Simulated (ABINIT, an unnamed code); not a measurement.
# A GW chain in ABINIT: AlN (F-43m), part 2 of 3

Aim: the G0W0 gap of AlN (F-43m) on PBE, step by step.

ABINIT 10.8.3.22 (patched build); PBE and many-body steps on it, plane waves. Known limits of the many-body steps: not at the basis limit.

So far. Step 2 (Ground state): The gap is indirect, with the least direct gap 0.87 eV higher.

### Step 3. Bands along the symmetry lines

Level of this step: DFT, PBE, plane waves, norm-conserving pseudopotentials (ABINIT).

The cheap functional maps the bands first; the places of the edges decide which points the dearer methods must see.

run.abi

```
acell 3*1.0 Angstrom
rprim 
  -0.000000000000 2.183993559600 2.183993559600
  2.183993559600 -0.000000000000 2.183993559600
  2.183993559600 2.183993559600 -0.000000000000
ntypat 2
znucl 13 7
natom 2
typat 1 2
xred 
  0.000000000000 0.000000000000 0.000000000000
  0.750000000000 0.750000000000 0.750000000000
pp_dirpath "pseudos"
pseudos "Al.upf, N.upf"
ecut 36
iscf -2
irdden 1
kptopt 0
nkpt 50
kpt 
  0.00000000 0.00000000 0.00000000
  -0.06250000 -0.06250000 0.00000000
  -0.12500000 -0.12500000 0.00000000
  -0.18750000 -0.18750000 0.00000000
  -0.25000000 -0.25000000 0.00000000
  -0.31250000 -0.31250000 0.00000000
  -0.37500000 -0.37500000 0.00000000
  -0.43750000 -0.43750000 0.00000000
  -0.50000000 -0.50000000 0.00000000
  -0.48437500 -0.48437500 0.03125000
  -0.46875000 -0.46875000 0.06250000
  -0.45312500 -0.45312500 0.09375000
  -0.43750000 -0.43750000 0.12500000
  -0.42187500 -0.42187500 0.15625000
  -0.40625000 -0.40625000 0.18750000
  -0.39062500 -0.39062500 0.21875000
  -0.37500000 -0.37500000 0.25000000
  -0.37500000 0.00000000 0.37500000
  -0.32812500 0.00000000 0.32812500
  -0.28125000 0.00000000 0.28125000
  -0.23437500 0.00000000 0.23437500
  -0.18750000 0.00000000 0.18750000
  -0.14062500 0.00000000 0.14062500
  -0.09375000 0.00000000 0.09375000
  -0.04687500 0.00000000 0.04687500
  0.00000000 0.00000000 0.00000000
  0.00000000 0.00000000 0.06250000
  0.00000000 0.00000000 0.12500000
  0.00000000 0.00000000 0.18750000
  0.00000000 0.00000000 0.25000000
  0.00000000 0.00000000 0.31250000
  0.00000000 0.00000000 0.37500000
  0.00000000 0.00000000 0.43750000
  0.00000000 0.00000000 0.50000000
  -0.06250000 -0.03125000 0.46875000
  -0.12500000 -0.06250000 0.43750000
  -0.18750000 -0.09375000 0.40625000
  -0.25000000 -0.12500000 0.37500000
  -0.31250000 -0.15625000 0.34375000
  -0.37500000 -0.18750000 0.31250000
  -0.43750000 -0.21875000 0.28125000
  -0.50000000 -0.25000000 0.25000000
  -0.50000000 -0.28125000 0.21875000
  -0.50000000 -0.31250000 0.18750000
  -0.50000000 -0.34375000 0.15625000
  -0.50000000 -0.37500000 0.12500000
  -0.50000000 -0.40625000 0.09375000
  -0.50000000 -0.43750000 0.06250000
  -0.50000000 -0.46875000 0.03125000
  -0.50000000 -0.50000000 0.00000000
istwfk *1
nband 11
nbdbuf 2
tolwfr 1e-08
nstep 40
prtwf 0
prtvol 0
indata_prefix "in"
outdata_prefix "out"
tmpdata_prefix "tmp"
```

On the command line:

```sh
$ abinit run.abi > log
```

Numbers of over 12 decimals in the logs are rounded to 6 here.

The log of the run:

```text
.Version 10.8.3.22 of ABINIT. v10.8.2 released Aug 2026.

 Symmetries : space group F-4 3 m (#216); Bravais cF (face-center cubic)
[... echo of the input left out ...]
== DATASET  1 ==================================================================
-   mpi_nproc: 1, omp_nthreads: -1 (-1 if OMP is not activated)

--- !DatasetInfo
iteration_state: {dtset: 1, }
dimensions: {natom: 2, nkpt: 50, mband: 11, nsppol: 1, nspinor: 1, nspden: 1, mpw: 1475, }
cutoff_energies: {ecut:  36.0, pawecutdg:  -1.0, }
electrons: {nelect:   8.00000000E+00, charge:   0.00000000E+00, occopt:   1.00000000E+00, tsmear:   1.00000000E-02, }

 Real(R)+Recip(G) space primitive vectors, cartesian coordinates (Bohr,Bohr^-1):
 R(1)=  0.0000000  4.1271497  4.1271497  G(1)= -0.1211490  0.1211490  0.1211490
 R(2)=  4.1271497  0.0000000  4.1271497  G(2)=  0.1211490 -0.1211490  0.1211490
 R(3)=  4.1271497  4.1271497  0.0000000  G(3)=  0.1211490  0.1211490 -0.1211490
 Unit cell volume ucvol=  1.4059849E+02 bohr^3
 Angles (23,13,12)=  6.00000000E+01  6.00000000E+01  6.00000000E+01 degrees

 getcut: wavevector=  0.0000  0.0000  0.0000  ngfft=  32  32  32
         ecut(hartree)=     36.000   => boxcut(ratio)=   2.02987

--- Pseudopotential description ------------------------------------------------
- Al Generated using ONCVPSP code by D. R. Hamann
- 13.00000   3.00000  171031                  znucl, zion, pspdat
12 -101130 2 -1 1876                          pspcod,pspxc,lmax,lloc,mmax
     nproj     2     2     2
  pspatm : epsatm=    4.08140545
         --- l  ekb(1:nproj) -->
             0    5.126667    0.728291
             1    7.287548    0.832437
             2   -2.770497   -0.637722
 pspatm: atomic psp has been read  and splines computed

- N Generated using ONCVPSP code by D. R. Hamann
-  7.00000   5.00000  171031                  znucl, zion, pspdat
12 -101130 1 -1 1058                          pspcod,pspxc,lmax,lloc,mmax
     nproj     2     2     0
  pspatm : epsatm=    5.20977870
         --- l  ekb(1:nproj) -->
[...]
pspatm: atomic psp has been read  and splines computed

--------------------------------------------------------------------------------

================================================================================
 prteigrs : about to open file out_EIG
 Non-SCF case, kpt    1 (  0.00000  0.00000  0.00000), residuals and eigenvalues=
  9.71E-10  2.77E-09  4.29E-09  7.32E-09  6.57E-10  1.48E-09  2.28E-09  8.19E-09
[...]
-3.6046E-01  1.8958E-01  1.8958E-01  1.8958E-01  3.4363E-01  6.5223E-01
  6.5223E-01  6.5223E-01  8.4170E-01  8.4170E-01  8.9101E-01
 Non-SCF case, kpt    2 ( -0.06250 -0.06250  0.00000), residuals and eigenvalues=
  1.61E-09  4.70E-09  3.30E-09  4.21E-09  2.01E-09  3.11E-09  1.76E-09  3.04E-09
[...]
-3.5763E-01  1.7673E-01  1.8652E-01  1.8652E-01  3.5768E-01  6.4259E-01
[...]
5.51E-09  4.84E-09  2.51E-09  3.94E-09  1.53E-09  4.56E-09  1.74E-09  7.44E-09
[...]
-3.4934E-01  1.4803E-01  1.7814E-01  1.7814E-01  3.8760E-01  6.1896E-01
  6.6769E-01  6.6769E-01  6.9898E-01  8.5904E-01  9.2688E-01
[...]
Non-SCF case, kpt   49 ( -0.50000 -0.46875  0.03125), residuals and eigenvalues=
[...]
-2.6170E-01  1.0381E-02  1.2267E-01  1.2270E-01  3.1521E-01  5.1016E-01
  6.9990E-01  7.6114E-01  7.6755E-01  1.0562E+00  1.0588E+00
 Non-SCF case, kpt   50 ( -0.50000 -0.50000  0.00000), residuals and eigenvalues=
[...]
-2.6178E-01  9.5895E-03  1.2433E-01  1.2433E-01  3.1176E-01  5.0752E-01
  7.0112E-01  7.6645E-01  7.6645E-01  1.0537E+00  1.0698E+00

--- !ResultsGS
iteration_state: {dtset: 1, }
comment   : Summary of ground state results
lattice_vectors:
- [ -0.0000000,   4.1271497,   4.1271497, ]
- [  4.1271497,  -0.0000000,   4.1271497, ]
- [  4.1271497,   4.1271497,  -0.0000000, ]
lattice_lengths: [   5.83667,    5.83667,    5.83667, ]
lattice_angles: [ 60.000,  60.000,  60.000, ] # degrees, (23, 13, 12)
lattice_volume:   1.4059849E+02
convergence: {deltae:  0.000E+00, res2:  0.000E+00, residm:  9.997E-09, diffor:  0.000E+00, }
etotal    :  -1.27923967E+01
entropy   :   0.00000000E+00
fermie    :   1.89575042E-01
cartesian_stress_tensor: null
pressure_GPa: null
xred      :
- [  0.0000E+00,   0.0000E+00,   0.0000E+00, Al]
- [  7.5000E-01,   7.5000E-01,   7.5000E-01,  N]
cartesian_forces: null
force_length_stats: {min: null, max: null, mean: null, }

 Integrated electronic density in atomic spheres:
 ------------------------------------------------
 Atom  Sphere_radius  Integrated_density
[...]
================================================================================

 ----iterations are completed or convergence reached----

 Mean square residual over all n,k,spin=   46.700E-10; max=  99.965E-10
 reduced coordinates (array xred) for    2 atoms
[...]
cartesian coordinates (angstrom) at end:
    1      0.000000     0.000000     0.000000
    2      3.275990     3.275990     3.275990
 length scales=  1.889726125908  1.889726125908  1.889726125908 bohr
              =  1.000000000000  1.000000000000  1.000000000000 angstroms
 prteigrs : about to open file out_EIG
 Eigenvalues (hartree) for nkpt=  50  k points:
 kpt#   1, nband= 11, wtk=  1.00000, kpt=  0.0000  0.0000  0.0000 (reduced coord)
[...]
kpt#   2, nband= 11, wtk=  1.00000, kpt= -0.0625 -0.0625  0.0000 (reduced coord)
[...]
kpt#   3, nband= 11, wtk=  1.00000, kpt= -0.1250 -0.1250  0.0000 (reduced coord)
[...]
kpt#  49, nband= 11, wtk=  1.00000, kpt= -0.5000 -0.4687  0.0313 (reduced coord)
  -0.26170    0.01038    0.12267    0.12270    0.31521    0.51016    0.69990    0.76114
   0.76755    1.05617    1.05884
 kpt#  50, nband= 11, wtk=  1.00000, kpt= -0.5000 -0.5000  0.0000 (reduced coord)
  -0.26178    0.00959    0.12433    0.12433    0.31176    0.50752    0.70112    0.76645
   0.76645    1.05374    1.06976

== END DATASET(S) ==============================================================
================================================================================

 -outvars: echo values of variables after computation  --------
            nband          11
             nkpt          50
          spgroup         216
 [... the other variables as echoed above ...]

 Calculation completed.
```

This step gave:

- gap: 3.325 eV
- k of the valence top: 0, 0, 0
- k of the conduction bottom: -0.5, -0.5, 0
- least direct gap: 4.192 eV

The gap is 3.325 eV, as in the run before at this level.

The electronic bands at the labelled points (eV, zero at the top of the highest filled band; v1 is the highest filled band, c1 the lowest empty one):

```csv
point,v4,v3,v2,v1,c1,c2,c3,c4
Γ,-14.97,0.00,0.00,0.00,4.19,12.59,12.59,12.59
halfway,-13.84,-2.88,-0.98,-0.98,5.96,10.29,11.51,14.02
X,-12.28,-4.90,-1.78,-1.78,3.32,8.65,13.92,15.70
halfway,-12.27,-4.73,-2.47,-1.67,3.96,9.19,13.67,15.23
U,-12.30,-4.25,-3.63,-1.37,5.17,10.12,13.05,14.17
jump to K,-12.30,-4.25,-3.63,-1.37,5.17,10.12,13.05,14.17
halfway,-13.74,-3.54,-1.50,-0.20,7.34,10.30,11.41,12.58
Γ,-14.97,0.00,0.00,0.00,4.19,12.59,12.59,12.59
halfway,-14.12,-3.26,-0.26,-0.26,6.45,10.98,12.35,12.35
L,-12.92,-5.86,-0.48,-0.48,7.39,9.85,11.17,11.17
halfway,-12.60,-5.14,-2.22,-1.12,7.11,9.26,12.17,12.69
W,-12.23,-3.77,-3.44,-2.70,6.05,11.45,11.98,12.16
halfway,-12.25,-4.56,-2.40,-2.29,4.57,9.69,13.40,13.89
X,-12.28,-4.90,-1.78,-1.78,3.32,8.65,13.92,15.70
```

The electronic bands as a text plot (rows in eV, shown from -8.0 to 9.3 only):

```
    9.0 |         ++++++      ++                    +++       +++
    8.2 |                     ++                    +
    7.5 |                   ++  +              +++++ +
    6.8 |                        ++         +++       ++
    6.1 |    +++           +               +            ++++
    5.4 |  ++   ++        +        ++    ++                 +
    4.6 | +              +           +  +                    +
    3.9 |+        +++  ++             ++                      ++
    3.2 |            ++                                         +
    2.5 |
    1.7 |
    1.0 |
    0.3 |*                         ******
   -0.4 | ****              **********  *************
   -1.1 |  ** ****       ***    *****    **         ****
   -1.9 |    *    *******                  *         ** *     ***
   -2.6 |     **       **     ** **                    * *****
   -3.3 |       **       *****  *           *           *****
   -4.0 |         *      ***  **             **         *****
   -4.8 |          ******   **                 *       *     ****
   -5.5 |                                       * *****
   -6.2 |                                        *
   -6.9 |
   -7.6 |
         Γ           X  U|K            Γ         L        W     X
```

### Step 4. Empty states on the mesh, 6×6×6 mesh, 26 bands

The sums over transitions need many empty states on a uniform mesh; this step solves for them.

run.abi

```
acell 3*1.0 Angstrom
rprim 
  -0.000000000000 2.183993559600 2.183993559600
  2.183993559600 -0.000000000000 2.183993559600
  2.183993559600 2.183993559600 -0.000000000000
ntypat 2
znucl 13 7
natom 2
typat 1 2
xred 
  0.000000000000 0.000000000000 0.000000000000
  0.750000000000 0.750000000000 0.750000000000
pp_dirpath "pseudos"
pseudos "Al.upf, N.upf"
ecut 36
ngkpt 6 6 6
nshiftk 1
shiftk 0 0 0
kptopt 1
chksymbreak 0
iscf -2
irdden 1
istwfk *1
nband 26
nbdbuf 4
tolwfr 1e-09
nstep 60
prtvol 0
indata_prefix "in"
outdata_prefix "out"
tmpdata_prefix "tmp"
```

On the command line:

```sh
$ abinit run.abi > log
```

The log of the run:

```text
.Version 10.8.3.22 of ABINIT. v10.8.2 released Aug 2026.

 Symmetries : space group F-4 3 m (#216); Bravais cF (face-center cubic)
[... echo of the input left out ...]
== DATASET  1 ==================================================================
-   mpi_nproc: 1, omp_nthreads: -1 (-1 if OMP is not activated)

--- !DatasetInfo
iteration_state: {dtset: 1, }
dimensions: {natom: 2, nkpt: 16, mband: 26, nsppol: 1, nspinor: 1, nspden: 1, mpw: 1464, }
cutoff_energies: {ecut:  36.0, pawecutdg:  -1.0, }
electrons: {nelect:   8.00000000E+00, charge:   0.00000000E+00, occopt:   1.00000000E+00, tsmear:   1.00000000E-02, }

 Real(R)+Recip(G) space primitive vectors, cartesian coordinates (Bohr,Bohr^-1):
 R(1)=  0.0000000  4.1271497  4.1271497  G(1)= -0.1211490  0.1211490  0.1211490
 R(2)=  4.1271497  0.0000000  4.1271497  G(2)=  0.1211490 -0.1211490  0.1211490
 R(3)=  4.1271497  4.1271497  0.0000000  G(3)=  0.1211490  0.1211490 -0.1211490
 Unit cell volume ucvol=  1.4059849E+02 bohr^3
 Angles (23,13,12)=  6.00000000E+01  6.00000000E+01  6.00000000E+01 degrees

 getcut: wavevector=  0.0000  0.0000  0.0000  ngfft=  32  32  32
         ecut(hartree)=     36.000   => boxcut(ratio)=   2.02987

--- Pseudopotential description ------------------------------------------------
- Al Generated using ONCVPSP code by D. R. Hamann
- 13.00000   3.00000  171031                  znucl, zion, pspdat
12 -101130 2 -1 1876                          pspcod,pspxc,lmax,lloc,mmax
     nproj     2     2     2
  pspatm : epsatm=    4.08140545
         --- l  ekb(1:nproj) -->
             0    5.126667    0.728291
             1    7.287548    0.832437
             2   -2.770497   -0.637722
 pspatm: atomic psp has been read  and splines computed

- N Generated using ONCVPSP code by D. R. Hamann
-  7.00000   5.00000  171031                  znucl, zion, pspdat
12 -101130 1 -1 1058                          pspcod,pspxc,lmax,lloc,mmax
     nproj     2     2     0
  pspatm : epsatm=    5.20977870
         --- l  ekb(1:nproj) -->
[...]
pspatm: atomic psp has been read  and splines computed

--------------------------------------------------------------------------------

================================================================================
 prteigrs : about to open file out_EIG
 Non-SCF case, kpt    1 (  0.00000  0.00000  0.00000), residuals and eigenvalues=
  1.16E-10  2.94E-10  3.69E-10  5.98E-10  2.43E-11  4.46E-11  1.04E-10  3.27E-10
  6.96E-11  1.58E-10  3.77E-11  2.76E-10  6.73E-10  1.69E-10  7.03E-11  2.37E-10
  4.26E-10  1.58E-10  2.22E-10  4.18E-10  3.95E-10  3.99E-10  5.86E-10  3.79E-09
  3.89E-09  1.04E-08
 -3.6046E-01  1.8958E-01  1.8958E-01  1.8958E-01  3.4363E-01  6.5223E-01
  6.5223E-01  6.5223E-01  8.4170E-01  8.4170E-01  8.9101E-01  8.9101E-01
  8.9101E-01  9.6680E-01  1.1470E+00  1.4588E+00  1.4588E+00  1.4588E+00
  1.8354E+00  1.8354E+00  1.8354E+00  1.8966E+00  1.8966E+00  2.0427E+00
  2.0427E+00  2.0427E+00
 prteigrs : prtvol=0 or 1, do not print more k-points.

--- !ResultsGS
iteration_state: {dtset: 1, }
comment   : Summary of ground state results
lattice_vectors:
- [ -0.0000000,   4.1271497,   4.1271497, ]
- [  4.1271497,  -0.0000000,   4.1271497, ]
- [  4.1271497,   4.1271497,  -0.0000000, ]
lattice_lengths: [   5.83667,    5.83667,    5.83667, ]
lattice_angles: [ 60.000,  60.000,  60.000, ] # degrees, (23, 13, 12)
lattice_volume:   1.4059849E+02
convergence: {deltae:  0.000E+00, res2:  0.000E+00, residm:  9.971E-10, diffor:  0.000E+00, }
etotal    :  -1.27923967E+01
entropy   :   0.00000000E+00
fermie    :   1.89575042E-01
cartesian_stress_tensor: null
pressure_GPa: null
xred      :
- [  0.0000E+00,   0.0000E+00,   0.0000E+00, Al]
- [  7.5000E-01,   7.5000E-01,   7.5000E-01,  N]
cartesian_forces: null
force_length_stats: {min: null, max: null, mean: null, }

 Integrated electronic density in atomic spheres:
 ------------------------------------------------
 Atom  Sphere_radius  Integrated_density
[...]
================================================================================

 ----iterations are completed or convergence reached----

 Mean square residual over all n,k,spin=   38.094E-11; max=  99.707E-11
 reduced coordinates (array xred) for    2 atoms
       0.000000000000      0.000000000000      0.000000000000
       0.750000000000      0.750000000000      0.750000000000

 cartesian coordinates (angstrom) at end:
    1      0.000000     0.000000     0.000000
    2      3.275990     3.275990     3.275990
 length scales=  1.889726125908  1.889726125908  1.889726125908 bohr
              =  1.000000000000  1.000000000000  1.000000000000 angstroms
 prteigrs : about to open file out_EIG
 Eigenvalues (hartree) for nkpt=  16  k points:
 kpt#   1, nband= 26, wtk=  0.00463, kpt=  0.0000  0.0000  0.0000 (reduced coord)
  -0.36046    0.18958    0.18958    0.18958    0.34363    0.65223    0.65223    0.65223
   0.84170    0.84170    0.89101    0.89101    0.89101    0.96680    1.14704    1.45884
   1.45884    1.45884    1.83537    1.83537    1.83537    1.89660    1.89660    2.04268
   2.04268    2.04268
 prteigrs : prtvol=0 or 1, do not print more k-points.

== END DATASET(S) ==============================================================
================================================================================

 -outvars: echo values of variables after computation  --------
            nband          26
             nkpt          16
          spgroup         216
 [... the other variables as echoed above ...]

 Calculation completed.
```

This step gave:

| Property | Result |
| --- | --- |
| gap | 3.325 eV |
| k of the valence top | 0, 0, 0 |
| k of the conduction bottom | 0.5, 0.5, 0 |
| least direct gap | 4.192 eV |
| k points computed | 16 |
| lowest point of the top converged band, above the valence top | 41.49 eV |

On this mesh the gap is 3.325 eV.

### Step 5. Screening, 6×6×6 mesh, 22 bands, screening to 119.7 eV

The RPA dielectric matrix is built and inverted for each q.

This step: RPA screening on PBE, plane waves, norm-conserving pseudopotentials.

run.abi, as its differences from that of step 4:

```diff
@@ -20,10 +20,11 @@
 chksymbreak 0
-iscf -2
-irdden 1
 istwfk *1
-nband 26
-nbdbuf 4
-tolwfr 1e-09
-nstep 60
-prtvol 0
+occopt 1
+irdwfk 1
+optdriver 3
+nband 22
+ecuteps 4.4
+inclvkb 2
+awtr 1
+symchi 1
 indata_prefix "in"
```

On the command line:

```sh
$ abinit run.abi > log
```

The log of the run:

```text
.Version 10.8.3.22 of ABINIT. v10.8.2 released Aug 2026.

 Symmetries : space group F-4 3 m (#216); Bravais cF (face-center cubic)
[... echo of the input left out ...]
== DATASET  1 ==================================================================
-   mpi_nproc: 1, omp_nthreads: -1 (-1 if OMP is not activated)

--- !DatasetInfo
iteration_state: {dtset: 1, }
dimensions: {natom: 2, nkpt: 16, mband: 22, nsppol: 1, nspinor: 1, nspden: 1, mpw: 1464, }
cutoff_energies: {ecut:  36.0, pawecutdg:  -1.0, }
electrons: {nelect:   8.00000000E+00, charge:   0.00000000E+00, occopt:   1.00000000E+00, tsmear:   1.00000000E-02, }

 SCREENING: Calculation of the susceptibility and dielectric matrices

 Based on a program developped by R.W. Godby, V. Olevano, G. Onida, and L. Reining.
 Incorporated in ABINIT by V. Olevano, G.-M. Rignanese, and M. Torrent.
.Using double precision arithmetic ; gwpc =  8

[... cell and pseudopotentials left out ...]
--------------------------------------------------------------------------------

 ==== K-mesh for the wavefunctions ====
 Number of points in the irreducible wedge :    16
[... list of points left out ...]
 Together with 24 symmetry operations and time-reversal symmetry
 yields   216 points in the full Brillouin Zone.

 ==== Q-mesh for the screening function ====
 Number of points in the irreducible wedge :    16
[... list of points left out ...]
 Together with 24 symmetry operations and time-reversal symmetry
 yields   216 points in the full Brillouin Zone.

 setmesh: FFT mesh size selected  =    24x   24x   24
          total number of points  =        13824

 vcoul_init : cutoff-mode = AUXILIARY_FUNCTION
 q-points for optical limit:   1
     1)      0.000010    0.000020    0.000030

- screening: taking advantage of time-reversal symmetry
- Maximum band index for partially occupied states nbvw = 4
- Remaining bands to be divided among processors   nbcw = 18
- Number of bands treated by each node ~18

 Number of electrons calculated from density =    8.0000; Expected =    8.0000
 average of density, n =  0.056900
 r_s =    1.6129
 omega_plasma =   23.0097 [eV]

 calculating chi0 at frequencies [eV] :
  1    0.000000E+00    0.000000E+00
  2    0.000000E+00    2.300966E+01

--------------------------------------------------------------------------------
  q-point number  1        q = ( 0.000000, 0.000000, 0.000000) [r.l.u.]
--------------------------------------------------------------------------------
[... chi0 elements left out ...]
 For q-point:  0.000010 0.000020 0.000030
  dielectric constant =   4.3695
  dielectric constant without local fields =   4.7853

  Average fulfillment of the sum rule on Im[epsilon] for q-point    1 :     42.67  [%]
[... wings left out ...]
  q-point number  2        q = ( 0.166667, 0.000000, 0.000000) [r.l.u.]
--------------------------------------------------------------------------------
[... chi0 elements left out ...]
  Average fulfillment of the sum rule on Im[epsilon] for q-point    2 :     77.31  [%]

 [... 14 further q-points ...]
```

Numbers from this step:

```yaml
eps_infinity_with_local_fields_on_this_mesh_along_the_program_s_q_direction: 4.370
the_same_without_local_fields: 4.785
plasma_frequency: 23.01 eV
plane_waves_in_the_screening_matrix: 59
```

Local fields lower ε∞ by 9 %.

(Continued in part 3 of 3.)

[Paths, hosts, dates, memory and timing lines, banners, echoed tables and standing remarks are left out of the program output.]

[Logs are printed without paths, hosts, clocks, repeated set-up lines and the standing remarks that a program may print on its own settings, such as how far it seeks lower states.]

[Runs of the session that timed out or met a known fault of the program may be left out.]

[Hosts, paths, dates, database ids (printed as entryN), source tags and the programs' standing remarks are cut or masked in the printed files.]

[G0W0 gaps are taken among the corrected bands and points alone; a level outside them can change the order at an edge.]

[Where the unnamed code stands beside ABINIT at settings called matched, ABINIT's density can come from a denser mesh and the files from another edition; pairs whose starting gaps differed by over 0.03 eV were left out, so agreement reads better than it is.]
